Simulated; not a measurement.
## C (Fd-3m):Na_i (void), thermodynamic levels from a 128-atom cell

Aim: at which Fermi levels does Na_i (void) in C (Fd-3m) change its charge? The model is a cell of 128 host atoms with 1 Na put in.

Method: place-levels on PBEsol runs: charge-transition levels and formation energies with image-charge correction and potential alignment at the atomic sites; PAW set soft_1.

Experimental background.

For C, diamond (bulk crystal), “Enhanced Electron Emission Performance and Air‐Surface Stability in ScO‐Terminated Diamond for Thermionic Energy Converters” (2024, pmc:11600692) quotes earlier work: band gap (experimental band gap used as input) 5.47 eV [Literature experimental gap used as input, no source or temperature given; indirect gap …].

This is a report of a sequence of runs, with most program output left out.

### 1. Set-up

The cell holds 129 atoms: 128 C and 1 Na. Its edges and angles: a = 10.052 Å, b = 10.052 Å, c = 10.052 Å, α = 60.0°, β = 60.0°, γ = 60.0°. It derives from C (space group Fd-3m). Nearest the centre at fractional (0.188, 0.688, 0.688): Na129 at 0.00 Å, C61 at 1.54 Å, C55 at 1.54 Å, C31 at 1.54 Å, C63 at 1.54 Å, C54 at 1.78 Å, C56 at 1.78 Å, C62 at 1.78 Å.

Known beforehand: the electronic dielectric constant, 5.87, and the static one, 5.87, from a response run on this crystal (DFPT, PBEsol) at that run's own cell.

The cell's shortest repeat is 10.1 Å.

### 2. The runs of each charge state

A transition level is the Fermi level at which two charge states cost the same, so each charge needs its own total energy, at its own relaxed structure.

Each atom starts 0.05 Å or so off its site in a random direction: a symmetric start keeps its symmetry, and would miss off-centre moves and Jahn–Teller distortions. Forces are taken at one point at (¼, ¼, ¼). The cell holds 1 electron fewer than the neutral one, with a uniform background that keeps it neutral on the whole.

The sampling was tested on the host first: at the k-points planned (1x1x1 shifted 0.25 0.25 0.25) its energy lies 0.034 eV an atom from the dense-mesh value, so the final energies take a denser sampling.

One of the inputs; charge, spin and start change from state to state.

Contents of qp1.relax/input.yaml:

```yaml
crystal:
  lattice:
    - [0.0, 1.77688093, 1.77688093]
    - [1.77688093, 0.0, 1.77688093]
    - [1.77688093, 1.77688093, 0.0]
  atoms:
    - { symbol: C, position: [0.0, 0.0, 0.0] }
    - { symbol: C, position: [0.25, 0.25, 0.25] }
  supercell: [4, 4, 4]
  defects:
    - { interstitial: { symbol: Na, position: [0.1875, 0.6875, 0.6875] } }
total_charge: 1
basis:
  ecutwfc: 420
  xc_grid: 2
hamiltonian:
  xc: pbesol
  pseudopotentials: { kind: paw, paw: { folder: soft_1 }, xc_functional: pbe }
kpoints:
  mp_grid: { grid: [1, 1, 1], shift: [0.25, 0.25, 0.25] }
scf:
  occupations: { method: fixed }
  max_iter: 80
output:
  forces: true
  charged_corrections: { epsilon: 5.87, static_epsilon: 5.87 }
relax:
  f_tol: 0.02
  max_steps: 80
  random_displacement: { amplitude: 0.05, seed: 1312 }
checkpoint:
  write: "../qp1.relax.run"
  compress: false
  write_wavefunctions: true
  write_every: 100000
```

The run is started by

```
dft run input.yaml --threads 4 --pin off --max-ram 7536MiB --backend cpu --events-out ev --progress --plain --runs-dir out
```

Defect states can disperse in a cell of this size, so the energy is taken again at a 2×2×2 shifted mesh, on the relaxed structure.

The run of this state that the levels use, under PBEsol:

Contents of qp1.point/input.yaml:

```yaml
crystal:
  checkpoint: "../qp1.relax.run"
  host: checkpoint
total_charge: 1
basis:
  ecutwfc: 420
  xc_grid: 2
hamiltonian:
  xc: pbesol
  pseudopotentials: { kind: paw, paw: { folder: soft_1 }, xc_functional: pbe }
kpoints:
  mp_grid: { grid: [2, 2, 2], shift: [0.5, 0.5, 0.5] }
scf:
  occupations: { method: fermi_dirac, width: 0.01 }
  max_iter: 80
output:
  forces: true
  eigenvalues: true
  charged_corrections:
    epsilon: 5.87
    static_epsilon: 5.87
    defect_position: [0.1875, 0.6875, 0.6875]
  eigenstates: { localisation: true }
  populations: true
  band_densities: [{ bands: [v1, v1] }, { bands: [c1, c1] }]
  write_density: true
  write_potential: true
  volumetric_format: npy
checkpoint:
  read: "../qp1.relax.run"
  write: "../qp1.point.run"
  compress: false
  write_wavefunctions: false
  write_every: 100000
```

Relaxations under PBEsol at one point at (¼, ¼, ¼); times on 4 threads of Arm Neoverse V1, shared host:

```tsv
charge	moment (μB)	occupations	outcome	steps	largest displacement against the far atoms (Å)	time
0	1	fixed	converged	11	0.37	5.6 min
+1	0	fixed	converged	7	0.18	1.7 min
```

Single points under PBEsol at a 2×2×2 shifted mesh; times on 4 threads of Arm Neoverse V1, shared host:

```tsv
charge	moment (μB)	occupations	outcome	time
0	1	fermi-dirac	converged	4.3 min
+1	0	fermi-dirac	converged	2.1 min
```

Distances (Å) from Na129 to the nearest atoms after relaxation with PBEsol:

```tsv
charge	moment (μB)	1.	2.	3.	4.	5.	6.
0	1	C 1.72	C 1.72	C 1.76	C 1.76	C 1.86	C 1.91
+1	0	C 1.72	C 1.72	C 1.72	C 1.72	C 1.90	C 1.90
```

### 3. Levels against the band edges, PBEsol

A charged cell interacts with its images and the background, and its potential has another zero than the host's. place-levels removes the first by a point-charge model, screened by the static dielectric constant since the ions have relaxed around the charge, and the second by comparing potentials at atoms far from the defect.

The host is a run of the defect-free crystal in the same cutoffs, grids and k-points, so that basis and sampling errors cancel in part in the differences. The host is run in a cell of 2 atoms on a matching mesh. Its band edges are searched through the zone by a band path, so the gap is smaller than, or equal to, that on the mesh. Chemical potentials are energies per atom of Na (bcc), run with the same functional and cutoff.

Contents of levels.point.yaml:

```yaml
host:
  run: host.point.run
states: [q0_M1.point.run, qp1.point.run]
geometry_from:
  q0_M1.point.run: q0_M1.relax.run
  qp1.point.run: qp1.relax.run
  host.point.run: host.relax.run
chemical_potentials:
  Na:
    energy: -1475.868459
    dataset: <sha256 of the dataset>
epsilon: 5.87
static_epsilon: 5.87
vertical:
  - { from: qp1.point.run, to: qp1.point_neutral.run }
```

The run is started by

```
dft place-levels levels.point.yaml -- --threads 4 --pin off --max-ram 7536MiB
```

It took 0.34 s on 4 threads of Arm Neoverse V1, shared host.

Levels between the charges placed, in eV above the valence top:

```tsv
	gap (eV)	(+1/0)
PBEsol	4.02	3.33
```

Corrections by state:

```tsv
charge	moment (μB)	image terms and alignment (eV)	band filling (eV)	ε used	over the lowest of its charge, as the program ranks them, band filling apart (eV)
+1	0.0	0.532	-	5.87	0.000
0	1.0	0.053	-	-	0.000
```

The charged structures listed were also run neutral, and place-levels reads from each pair, by the potential or the spins, how wide the charge is by which they differ; that can be the carrier of either run.

```tsv
charge	rms radius (Å)	spread where it is widest against the cell (Å)	wide from (Å)	reading
+1	3.6	2.09	1.42	wide
```

The neutral runs of these pairs need not share the spin of the lowest neutral state, and very wide values only mean spread over the cell.

From the program's caveats on the states, each cut to its opening words:

- charge +1: it parts from the run at its places by a charge that spreads by about 2.1 Å along one vector (1.4 Å or more is wide), by its potential at epsilon 5.87, taken [...]
- charge 0 (1 μB): the far atoms show a dipole or second moment of the defect's charge, for which the correction takes or leaves out 0.053 eV: further moments aren't read, and [...]

Chemical potentials of the elements' reference phases, run alike. Formation energies (elemental references), with the Fermi level at the valence top and at the conduction bottom (gap 4.02 eV):

```tsv
charge	at valence top (eV)	at conduction bottom (eV)	correction included (eV)
+1	15.28	19.30	0.53
0	18.61	18.61	0.05
```

Fermi level (eV), lowest formation energy (eV) and a bar from the least value:
```
     0.00      15.28 
     0.37      15.65 ###
     0.73      16.01 #######
     1.10      16.38 ##########
     1.46      16.74 #############
     1.83      17.11 ################
     2.19      17.48 ####################
     2.56      17.84 #######################
     2.92      18.21 ##########################
     3.29      18.57 ##############################
     3.65      18.61 ##############################
     4.02      18.61 ##############################
```

### 4. The same at the relaxations' own k-points

The relaxations' own energies give the levels at their sampling, for comparison.

Contents of levels.relax_mesh.yaml:

```yaml
host:
  run: host.relax.run
states: [q0_M1.relax.run, qp1.relax.run]
chemical_potentials:
  Na:
    energy: -1475.868459
    dataset: <sha256 of the dataset>
```

The run is started by

```
dft place-levels levels.relax_mesh.yaml -- --threads 4 --pin off --max-ram 7536MiB
```

Elapsed: 0.13 s, on 4 threads.

Levels between neighbouring charges, in eV above the valence top:

```tsv
	gap (eV)	(+1/0)
one point at (¼, ¼, ¼)	4.01	3.13
a 2×2×2 shifted mesh	4.02	3.33
```

Going from one point at (¼, ¼, ¼) to a 2×2×2 shifted mesh moves the levels that carry no band-filling term by up to 0.19 eV and formation energies against the elements by up to 0.19 eV.

### 5. Summary of results

```json
{"gap of the host": "4.02 eV (PBEsol)", "level (plus 1/0)": "3.33 eV above the valence top", "lowest of the charges placed, just above the valence top (0.02 eV)": "+1", "lowest of the charges placed, just below the conduction bottom (0.02 eV)": "0", "lowest formation energy at mid-gap of the charges run, elemental references": "17.29 eV"}
```

Of the charges placed (0 and +1), the lowest changes at 3.33 eV (+1/0) above the valence top, in a gap of 4.02 eV. Charges above +1 and below 0 were not placed, so these runs say nothing of levels that involve them. States placed: +1 at 0 μB; 0 at 1 μB. Other spin states or structures, where not listed, weren't placed. Na is taken at its element; compounds, which aren't counted here, bound the chemical potentials and would shift these formation energies. Going from one point at (¼, ¼, ¼) to a 2×2×2 shifted mesh moves the levels that carry no band-filling term by up to 0.19 eV and formation energies against the elements by up to 0.19 eV. Limits: PBEsol makes the gap too small and tends to spread out bound carriers; force components of up to 0.12 eV/Å remain in a run at the final settings.

Calculation against experiment:

| quantity | measured | PBEsol |
| --- | --- | --- |
| band gap (least gap of the host) (eV) | 5.47 | 4.02 (-1.45 eV) |

Measured values from pmc:11600692 (2024).

How well it matches: The band gap is off by -1.45 eV: a clear miss. Local and semilocal functionals usually give gaps below the measured ones. Zero-point and thermal motion shift the measured gap.

[Logs are printed without paths, hosts, clocks, repeated set-up lines and the standing remarks that a program may print on its own settings, such as how far it seeks lower states.]

[Hosts, paths, dates, database ids (printed as entryN), source tags and the programs' standing remarks are cut or masked in the printed files.]

[Where a table of states has a column of steps, it counts the stored structures, which are thinned; the runs took as many ionic steps or more.]

[A defect's name tells the site on which it was built; relaxed atoms can leave that site.]

[For some hosts the program warned that the k-mesh of the response run may be too coarse for force constants and the static dielectric constant; such warnings are not shown here.]
